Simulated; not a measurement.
# How fast states decay through Ga2S3, part 2 of 2

Wanted: the complex bands of Ga2S3 across its gap.

PBE DFT, plane waves, PAW files (the session's first sound run).

So far, gap on the k-mesh (eV): step 2 (the bulk crystal and its band edges) 1.49; step 3 (decaying states in the gap) 1.49; step 5 (band edges under strain, strain -0.01) 1.57.

### Step 6. Complex bands under strain, strain -0.01

This step: PBE DFT, plane waves, PAW files; complex bands by layer matching along the plane's normal.

The complex bands of the strained cell.

File input.yaml:

```yaml
crystal:
  lattice:
    - [5.34610492, 0.0, 0.0]
    - [0.0, 3.67267552, 0.0]
    - [2.67305246, 1.83633776, 5.5149130872]
  atoms:
    - { symbol: Ga, position: [0.83357921, 0.84094487, 0.31811026] }
    - { symbol: Ga, position: [0.15168947, 0.15905513, 0.68188974] }
    - { symbol: S, position: [0.09252334, 0.33424717, 0.33150566] }
    - { symbol: S, position: [0.424029, 0.66575283, 0.66849434] }
    - { symbol: S, position: [0.74817997, 0.0, 0.0] }
kpoints:
  mp_grid: { grid: [7, 7, 7] }
scf:
  occupations: { method: fixed }
hamiltonian:
  xc: pbe
output:
  eigenvalues: true
  transmission:
    leads: [[0, 0]]
    kpoints: [[0.0, 0.0], [0.5, 0.0]]
    e_range: [-1.0, 2.56]
    de: 0.06
```

Command:

```
$ dft run input.yaml --threads 2 --pin off --max-ram 4096MiB --backend cpu --events-out ev --progress --plain --runs-dir out
```

Numbers of over 12 decimals in the logs are rounded to 6 here.

The program printed:

```text
[...]
Crystal: 5 atoms, lattice volume = 108.283 Å³
Basis set: ecut = 420 eV, 2117 PW (Γ)
Bands: 27, of which v1, the nominal top of the filled ones, is band 22 counted from 1 (21 counted from 0)
Symmetry: 4 space group operations
[...]
k-points: 64 of 343 (time reversal used)
[...]
SCF iter   1: F=—  HF=-10275.501377 eV  |F-HF|=—  |Δ(HF+E_count)|=         —  Δρ=1.01e-3  dr2=1.22e-3  ethr=1.77e-3  ⟨swp⟩=4.9  Hψ=6434  notcnv=0  defer=187
[...]
SCF iter   6: F=-10275.501961 eV  HF=-10275.501960 eV  |F-HF|=1.04e-7  |Δ(HF+E_count)|=   3.77e-7  Δρ=7.66e-6  dr2=6.46e-8  ethr=2.27e-10  ⟨swp⟩=6.2  Hψ=7885  notcnv=0
SCF 1 converged in 6 iterations: F = -10275.501961 eV  dr2 = 6.46e-8
[...]
transmission: 7 of 14 steps passed
transmission: 14 of 14 steps passed
SCF converged after 6 iterations
Free energy (F): -10275.501961 eV
[...]
Internal energy: -10275.501961 eV  (E = F + TS)
E sigma→0 (E₀):  -10275.501961 eV
Fermi energy:    5.811146 eV
[...]
--- Band table (eV; the first three rows and the last of 64) ---
  k-point 0: bands = [... 18 lower, 3.6404, 4.7996, 4.8336, 5.6809, 7.3834, 8.4708, 10.0509, 10.9668, ... 1 higher]
  k-point 1: bands = [... 18 lower, 3.7019, 4.3926, 4.7207, 5.7052, 7.6219, 8.3990, 10.0621, 10.9162, ... 1 higher]
  k-point 2: bands = [... 18 lower, 3.6420, 3.8198, 4.4005, 5.7624, 7.9452, 8.2756, 9.3285, 10.8009, ... 1 higher]
  k-point 63: bands = [... 18 lower, 2.5736, 3.8911, 4.3215, 4.6109, 8.1764, 8.8439, 10.1406, 11.0995, ... 1 higher]
--- Transmission ---
  basis      : 169 plane waves across, 7 finite elements along
  points     : 2, as listed
[...]
crystal 0  : S3Ga2, at the sites [0, 0], period 5.5149 Å: whole cells are its period
[...]
channels       : 0.000000e0 a spin
[...]
slowest decay  : 0.1875 /Å at (0.0000, 0.0000)
```

Wall time 32 s (2 threads of Intel Xeon Platinum 8488C (Sapphire Rapids), shared host); peak memory 0.62 GiB; 37 s of CPU time.

Numbers from this step:

* level to which the leads are filled: 0.7861 eV from the Fermi level
* decay constant at the filling level, zone centre: 0.1875 Å⁻¹
* decay constant at the filling level, slowest listed point: 0.1875 Å⁻¹

K parallel (0, 0); values up to 1.5 1/Å, a degenerate pair printed once or twice; energies at which all values exceed this have no row. Table of Im kz of the slowest decaying states by energy, zero at the highest filled level on the SCF mesh:

| energy (eV) | decay 1 (Å⁻¹) | decay 2 (Å⁻¹) | decay 3 (Å⁻¹) | decay 4 (Å⁻¹) |
| --- | --- | --- | --- | --- |
| -1.00 | 0.0248 | 0.268 | 0.635 | 0.754 |
| -0.82 | 0.0994 | 0.189 | 0.275 | 0.677 |
| -0.64 | 0.133 | 0.277 | 0.280 | 0.592 |
| -0.46 | 0.156 | 0.283 | 0.345 | 0.493 |
| -0.28 | 0.172 | 0.285 | 0.355 | 0.405 |
| -0.10 | 0.183 | 0.285 | 0.463 | 0.824 |
| 0.02 | 0.104 | 0.189 | 0.284 | 0.503 |
| 0.08 | 0.191 | 0.232 | 0.284 | 0.525 |
| 0.26 | 0.195 | 0.281 | 0.374 | 0.612 |
| 0.44 | 0.196 | 0.278 | 0.441 | 0.696 |
| 0.62 | 0.194 | 0.273 | 0.484 | 0.691 |
| 0.80 | 0.187 | 0.266 | 0.514 | 0.684 |
| 0.92 | 0.181 | 0.261 | 0.530 | 0.678 |
| 1.10 | 0.165 | 0.252 | 0.548 | 0.668 |
| 1.28 | 0.139 | 0.242 | 0.563 | 0.654 |
| 1.46 | 0.0934 | 0.229 | 0.574 | 0.638 |
| 1.64 | 0.214 | 0.582 | 0.616 | 0.652 |
| 1.82 | 0.196 | 0.586 | 0.588 | 0.616 |
| 2.00 | 0.171 | 0.526 | 0.592 | 0.620 |
| 2.18 | 0.116 | 0.397 | 0.459 | 0.594 |
| 2.36 | 0.104 | 0.300 | 0.376 | 0.594 |
| 2.54 | 0.0545 | 0.342 | 0.592 | 0.703 |

K parallel (0.5, 0); values up to 1.5 1/Å, a degenerate pair printed once or twice; energies at which all values exceed this have no row. Im kz of the slowest decaying states against energy, zero at the highest filled level on the SCF mesh:

| energy (eV) | decay 1 (Å⁻¹) | decay 2 (Å⁻¹) | decay 3 (Å⁻¹) | decay 4 (Å⁻¹) |
| --- | --- | --- | --- | --- |
| -1.00 | 0.307 | 0.383 | 0.622 | 1.34 |
| -0.88 | 0.312 | 0.401 | 0.610 | 1.33 |
| -0.70 | 0.317 | 0.421 | 0.584 | 1.31 |
| -0.58 | 0.320 | 0.431 | 0.559 | 1.30 |
| -0.46 | 0.322 | 0.438 | 0.520 | 1.29 |
| -0.28 | 0.324 | 0.360 | 0.445 | 1.27 |
| -0.16 | 0.325 | 0.432 | 0.448 | 1.25 |
| 0.02 | 0.326 | 0.449 | 0.535 | 1.23 |
| 0.14 | 0.325 | 0.448 | 0.568 | 1.22 |
| 0.26 | 0.324 | 0.446 | 0.59 | 1.20 |
| 0.44 | 0.322 | 0.440 | 0.614 | 1.18 |
| 0.56 | 0.320 | 0.434 | 0.625 | 1.17 |
| 0.68 | 0.318 | 0.428 | 0.634 | 1.15 |
| 0.86 | 0.314 | 0.415 | 0.644 | 1.13 |
| 0.98 | 0.310 | 0.404 | 0.649 | 1.11 |
| 1.10 | 0.306 | 0.392 | 0.652 | 1.09 |
| 1.28 | 0.300 | 0.369 | 0.655 | 1.07 |
| 1.40 | 0.295 | 0.350 | 0.656 | 1.05 |
| 1.52 | 0.29 | 0.326 | 0.657 | 1.03 |
| 1.70 | 0.280 | 0.283 | 0.656 | 1.01 |
| 1.82 | 0.235 | 0.279 | 0.654 | 0.987 |
| 2.00 | 0.103 | 0.276 | 0.651 | 0.957 |
| 2.12 | 0.280 | 0.648 | 0.936 | - |
| 2.24 | 0.0754 | 0.287 | 0.644 | 0.915 |
| 2.42 | 0.0731 | 0.298 | 0.638 | 0.881 |
| 2.54 | 0.302 | 0.633 | 0.857 | - |

At the listed wavevectors the last open channel is at -0.04 eV and the next at +1.58 eV on the grid. At +0.80 eV, the grid energy nearest the filling level (the middle of the gap on the SCF mesh), the slowest state at the listed wavevectors decays with κ = 0.188 Å⁻¹, its amplitude falling by e over 5.3 Å; the first such run, plane (010), gave 0.185 Å⁻¹.

### Step 7. Band edges under strain, k-mesh 6×6×6, strain 0.01

This step: PBE DFT, plane waves, PAW files.

The edges again under strain +0.01, with the ions at fixed fractions.

input.yaml, as its differences from that of step 6:

```diff
@@ -4,3 +4,3 @@
     - [0.0, 3.67267552, 0.0]
-    - [2.67305246, 1.83633776, 5.5149130872]
+    - [2.67305246, 1.83633776, 5.6263254728]
   atoms:
@@ -12,3 +12,4 @@
 kpoints:
-  mp_grid: { grid: [7, 7, 7] }
+  mp_grid: { grid: [6, 6, 6] }
+  band_path: { path: [VBM, CBM], npoints: 30 }
 scf:
@@ -19,6 +20 @@
   eigenvalues: true
-  transmission:
-    leads: [[0, 0]]
-    kpoints: [[0.0, 0.0], [0.5, 0.0]]
-    e_range: [-1.0, 2.56]
-    de: 0.06
```

The program printed:

```text
[...]
Crystal: 5 atoms, lattice volume = 110.470 Å³
Basis set: ecut = 420 eV, 2133 PW (Γ)
Bands: 27, of which v1, the nominal top of the filled ones, is band 22 counted from 1 (21 counted from 0)
Symmetry: 4 space group operations
[...]
k-points: 46 of 216 (time reversal used)
[...]
SCF iter   1: F=—  HF=-10275.535940 eV  |F-HF|=—  |Δ(HF+E_count)|=         —  Δρ=1.03e-3  dr2=1.55e-3  ethr=1.77e-3  ⟨swp⟩=4.9  Hψ=4614  notcnv=0  defer=136
[...]
SCF iter   6: F=-10275.536637 eV  HF=-10275.536637 eV  |F-HF|=1.15e-7  |Δ(HF+E_count)|=   2.14e-7  Δρ=8.04e-6  dr2=6.39e-8  ethr=2.27e-10  ⟨swp⟩=6.2  Hψ=5617  notcnv=0
SCF 1 converged in 6 iterations: F = -10275.536637 eV  dr2 = 6.39e-8
[...]
SCF converged after 6 iterations
Free energy (F): -10275.536637 eV
[...]
Internal energy: -10275.536637 eV  (E = F + TS)
E sigma→0 (E₀):  -10275.536637 eV
Fermi energy:    5.670414 eV
[...]
--- Band table (eV; the first three rows and the last of 46) ---
  k-point 0: bands = [... 18 lower, 3.4306, 4.5085, 4.6296, 5.5530, 7.0760, 8.2519, 9.7529, 10.7447, ... 1 higher]
  k-point 1: bands = [... 18 lower, 3.4995, 4.0159, 4.4736, 5.5809, 7.3933, 8.1689, 9.5785, 10.5204, ... 1 higher]
  k-point 2: bands = [... 18 lower, 3.2594, 3.6164, 4.0517, 5.6395, 7.7753, 8.0284, 8.6076, 10.6169, ... 1 higher]
  k-point 45: bands = [... 18 lower, 2.7944, 3.5138, 3.8851, 4.3448, 8.0441, 8.8048, 10.2087, 10.4999, ... 1 higher]
```

Run time: 22 s. Hardware: 2 threads; peak memory 0.43 GiB; 25 s of CPU time.

Numbers from this step:

| Item | Value |
| --- | --- |
| free energy | -10275.5366 eV |
| Fermi energy | 5.670 eV |
| gap on the k-mesh | 1.406 eV |
| gap on path | 1.406 eV, by band count; negative where bands overlap |
| direct gap on path | 1.523 eV |
| edge places on path | 0, 0.5584 1/A along the path |

Electronic bands along the path, in eV, zero at the Fermi level (highest filled level under fixed occupations); v1 is the highest filled band, c1 the lowest empty one:

| point | v4 | v3 | v2 | v1 | c1 | c2 | c3 | c4 |
| --- | --- | --- | --- | --- | --- | --- | --- | --- |
| VBM | -2.19 | -2.07 | -2.00 | 0.00 | 2.20 | 2.36 | 2.37 | 4.88 |
| halfway | -2.11 | -2.07 | -1.38 | -0.06 | 1.94 | 2.43 | 3.45 | 4.97 |
| CBM | -2.24 | -1.16 | -1.04 | -0.12 | 1.41 | 2.58 | 4.08 | 5.07 |

The searched edges give 1.41 eV, as on the mesh.

For the gap on the k-mesh, step 5 gave 1.57 eV; this run, with strain 0.01 and k-mesh 6×6×6, gives 1.41 eV.

### Step 8. Complex bands under strain, k-mesh 6×6×6, strain 0.01

This step: PBE DFT, plane waves, PAW files; complex bands by layer matching along the plane's normal.

The complex bands of the strained cell.

input.yaml, as its differences from that of step 7:

```diff
@@ -13,3 +13,2 @@
   mp_grid: { grid: [6, 6, 6] }
-  band_path: { path: [VBM, CBM], npoints: 30 }
 scf:
@@ -20 +19,6 @@
   eigenvalues: true
+  transmission:
+    leads: [[0, 0]]
+    kpoints: [[0.0, 0.0], [0.5, 0.0]]
+    e_range: [-1.0, 2.41]
+    de: 0.06
```

The program printed:

```text
[...]
Crystal: 5 atoms, lattice volume = 110.470 Å³
Basis set: ecut = 420 eV, 2133 PW (Γ)
Bands: 27, of which v1, the nominal top of the filled ones, is band 22 counted from 1 (21 counted from 0)
Symmetry: 4 space group operations
[...]
k-points: 46 of 216 (time reversal used)
[...]
SCF iter   1: F=—  HF=-10275.535940 eV  |F-HF|=—  |Δ(HF+E_count)|=         —  Δρ=1.03e-3  dr2=1.55e-3  ethr=1.77e-3  ⟨swp⟩=4.9  Hψ=4614  notcnv=0  defer=136
[...]
SCF iter   6: F=-10275.536637 eV  HF=-10275.536637 eV  |F-HF|=1.15e-7  |Δ(HF+E_count)|=   2.14e-7  Δρ=8.04e-6  dr2=6.39e-8  ethr=2.27e-10  ⟨swp⟩=6.2  Hψ=5617  notcnv=0
SCF 1 converged in 6 iterations: F = -10275.536637 eV  dr2 = 6.39e-8
[...]
transmission: 7 of 14 steps passed
transmission: 14 of 14 steps passed
SCF converged after 6 iterations
Free energy (F): -10275.536637 eV
[...]
Internal energy: -10275.536637 eV  (E = F + TS)
E sigma→0 (E₀):  -10275.536637 eV
Fermi energy:    5.670414 eV
[...]
--- Band table (eV; the first three rows and the last of 46) ---
  k-point 0: bands = [... 18 lower, 3.4306, 4.5085, 4.6296, 5.5530, 7.0760, 8.2519, 9.7529, 10.7447, ... 1 higher]
  k-point 1: bands = [... 18 lower, 3.4995, 4.0159, 4.4736, 5.5809, 7.3933, 8.1689, 9.5785, 10.5204, ... 1 higher]
  k-point 2: bands = [... 18 lower, 3.2594, 3.6164, 4.0517, 5.6395, 7.7753, 8.0284, 8.6076, 10.6169, ... 1 higher]
  k-point 45: bands = [... 18 lower, 2.7944, 3.5138, 3.8851, 4.3448, 8.0441, 8.8048, 10.2087, 10.4999, ... 1 higher]
--- Transmission ---
  basis      : 169 plane waves across, 7 finite elements along
  points     : 2, as listed
[...]
crystal 0  : S3Ga2, at the sites [0, 0], period 5.6263 Å: whole cells are its period
[...]
channels       : 0.000000e0 a spin
[...]
slowest decay  : 0.1825 /Å at (0.0000, 0.0000)
```

Run time: 26 s. Hardware: 2 threads; peak memory 0.61 GiB; 31 s of CPU time.

Numbers from this step:

```
level to which the leads are filled                       : 0.7028 eV from the Fermi level
decay constant at the filling level, zone centre          : 0.1825 Å⁻¹
decay constant at the filling level, slowest listed point : 0.1825 Å⁻¹
```

K parallel (0, 0); values up to 1.5 1/Å, a degenerate pair printed once or twice; energies at which all values exceed this have no row. Im kz of the slowest decaying states against energy, zero at the highest filled level on the SCF mesh:

| energy (eV) | decay 1 (Å⁻¹) | decay 2 (Å⁻¹) | decay 3 (Å⁻¹) | decay 4 (Å⁻¹) |
| --- | --- | --- | --- | --- |
| -1.000 | 0.0928 | 0.282 | 0.673 | 0.769 |
| -0.820 | 0.130 | 0.216 | 0.286 | 0.694 |
| -0.580 | 0.160 | 0.290 | 0.311 | 0.581 |
| -0.400 | 0.175 | 0.290 | 0.368 | 0.476 |
| -0.220 | 0.185 | 0.290 | 0.314 | 0.420 |
| 0.020 | 0.138 | 0.193 | 0.287 | 0.487 |
| 0.200 | 0.195 | 0.283 | 0.360 | 0.544 |
| 0.380 | 0.194 | 0.278 | 0.440 | 0.624 |
| 0.620 | 0.186 | 0.269 | 0.500 | 0.702 |
| 0.800 | 0.174 | 0.261 | 0.529 | 0.694 |
| 0.980 | 0.156 | 0.251 | 0.550 | 0.684 |
| 1.220 | 0.113 | 0.235 | 0.571 | 0.668 |
| 1.400 | 0.0210 | 0.220 | 0.582 | 0.652 |
| 1.580 | 0.203 | 0.590 | 0.632 | 0.662 |
| 1.820 | 0.174 | 0.597 | 0.597 | 0.601 |
| 2.000 | 0.144 | 0.551 | 0.571 | 0.600 |
| 2.180 | 0.0774 | 0.386 | 0.471 | 0.600 |

K parallel (0.5, 0); values up to 1.5 1/Å, a degenerate pair printed once or twice; energies at which all values exceed this have no row. The Im kz of the slowest decaying states by energy, zero at the highest filled level on the SCF mesh:

| energy (eV) | decay 1 (Å⁻¹) | decay 2 (Å⁻¹) | decay 3 (Å⁻¹) | decay 4 (Å⁻¹) |
| --- | --- | --- | --- | --- |
| -1.00 | 0.334 | 0.390 | 0.647 | 1.35 |
| -0.82 | 0.337 | 0.415 | 0.628 | 1.33 |
| -0.64 | 0.339 | 0.431 | 0.598 | 1.31 |
| -0.52 | 0.339 | 0.439 | 0.569 | 1.30 |
| -0.34 | 0.340 | 0.447 | 0.483 | 1.28 |
| -0.16 | 0.339 | 0.438 | 0.450 | 1.26 |
| 0.02 | 0.337 | 0.451 | 0.551 | 1.24 |
| 0.20 | 0.334 | 0.448 | 0.596 | 1.22 |
| 0.32 | 0.332 | 0.444 | 0.615 | 1.20 |
| 0.50 | 0.328 | 0.437 | 0.635 | 1.18 |
| 0.68 | 0.323 | 0.426 | 0.649 | 1.16 |
| 0.86 | 0.316 | 0.411 | 0.658 | 1.13 |
| 1.04 | 0.309 | 0.392 | 0.664 | 1.11 |
| 1.16 | 0.304 | 0.376 | 0.667 | 1.09 |
| 1.34 | 0.295 | 0.347 | 0.669 | 1.07 |
| 1.52 | 0.286 | 0.306 | 0.669 | 1.04 |
| 1.70 | 0.244 | 0.279 | 0.668 | 1.02 |
| 1.88 | 0.113 | 0.277 | 0.665 | 0.987 |
| 2.00 | 0.282 | 0.662 | 0.967 | - |
| 2.18 | 0.0854 | 0.296 | 0.657 | 0.936 |
| 2.36 | 0.307 | 0.650 | 0.903 | - |

At the listed wavevectors the last open channel is at -0.04 eV and the next at +1.46 eV on the grid. At +0.68 eV, the grid energy nearest the filling level (the middle of the gap on the SCF mesh), the slowest state at the listed wavevectors decays with κ = 0.182 Å⁻¹, its amplitude falling by e over 5.5 Å; the first such run, plane (010), gave 0.185 Å⁻¹.

### Step 9. A repeat with changed settings

This step: PBE DFT, plane waves, PAW files; complex bands by layer matching along the plane's normal; changed: output.transmission.leads = [[0, 2], [1, 4]], scf.max_iter = 100.

This run repeats an earlier one, its twin (the complex run, plane (010)), with two settings changed (output.transmission.leads, scf.max_iter; files written aside). The setting was drawn as a possible misstep, on purpose. Where the input is shown as a difference, that is against the step before, not the twin.

input.yaml, as its differences from that of step 8:

```diff
@@ -4,3 +4,3 @@
     - [0.0, 3.67267552, 0.0]
-    - [2.67305246, 1.83633776, 5.6263254728]
+    - [2.67305246, 1.83633776, 5.57061928]
   atoms:
@@ -12,5 +12,6 @@
 kpoints:
-  mp_grid: { grid: [6, 6, 6] }
+  mp_grid: { grid: [7, 7, 7] }
 scf:
   occupations: { method: fixed }
+  max_iter: 100
 hamiltonian:
@@ -20,5 +21,5 @@
   transmission:
-    leads: [[0, 0]]
+    leads: [[0, 2], [1, 4]]
     kpoints: [[0.0, 0.0], [0.5, 0.0]]
-    e_range: [-1.0, 2.41]
+    e_range: [-1.0, 2.49]
     de: 0.06
```

The program printed:

```text
Error: inconsistent input (output.transmission.leads, crystal): the sites of the lead [0, 2] differ in their species, or no multiple of their step up to half the cell repeats the moments and Hubbard potentials there.
List the leads and leave barriers out. Name each by two sites of one ion a step apart, counted from 0. A search, which can't tell a lead from a barrier or a film with its gap, finds:
  [4, 4]  S3Ga2, period 5.5706 Å from a height of 5.38 Å
```

Run time: 0.06 s. Hardware: 2 threads; peak memory 0.12 GiB.

The program refused the input before any cycle.

The program's message: “Error: inconsistent input (output.transmission.leads, crystal): the sites of the lead [0, 2] differ in their species, or no multiple of their step up to half the cell repeats the moments and Hubbard p …”

The change that led to it: output.transmission.leads = [[0, 2], [1, 4]].

### Step 10. Outcome

| Quantity | Value |
| --- | --- |
| band gap | 1.49 eV |
| least decay constant at mid-gap, normal to (010) | 0.185 Å⁻¹ |
| least decay constant on a mesh, normal to (010) | 0.185 Å⁻¹ |
| least decay constant, strain -0.01 | 0.188 Å⁻¹ |
| least decay constant, strain +0.01 | 0.182 Å⁻¹ |

**Reading.** With PBE, the slowest decay at the wavevectors tried is κ = 0.185 Å⁻¹, normal to (010). Through such a film the transmission near mid-gap falls as exp(−2κd), a factor of ten every 6.2 Å. A free electron under a barrier of half the gap would need a mass of 0.18 mₑ to decay at this rate. A semilocal functional narrows gaps, so real decay constants are likely larger.

[Logs are printed without paths, hosts, clocks, repeated set-up lines and the standing remarks that a program may print on its own settings, such as how far it seeks lower states.]

[Hosts, paths, dates, database ids (printed as entryN), source tags and the programs' standing remarks are cut or masked in the printed files.]
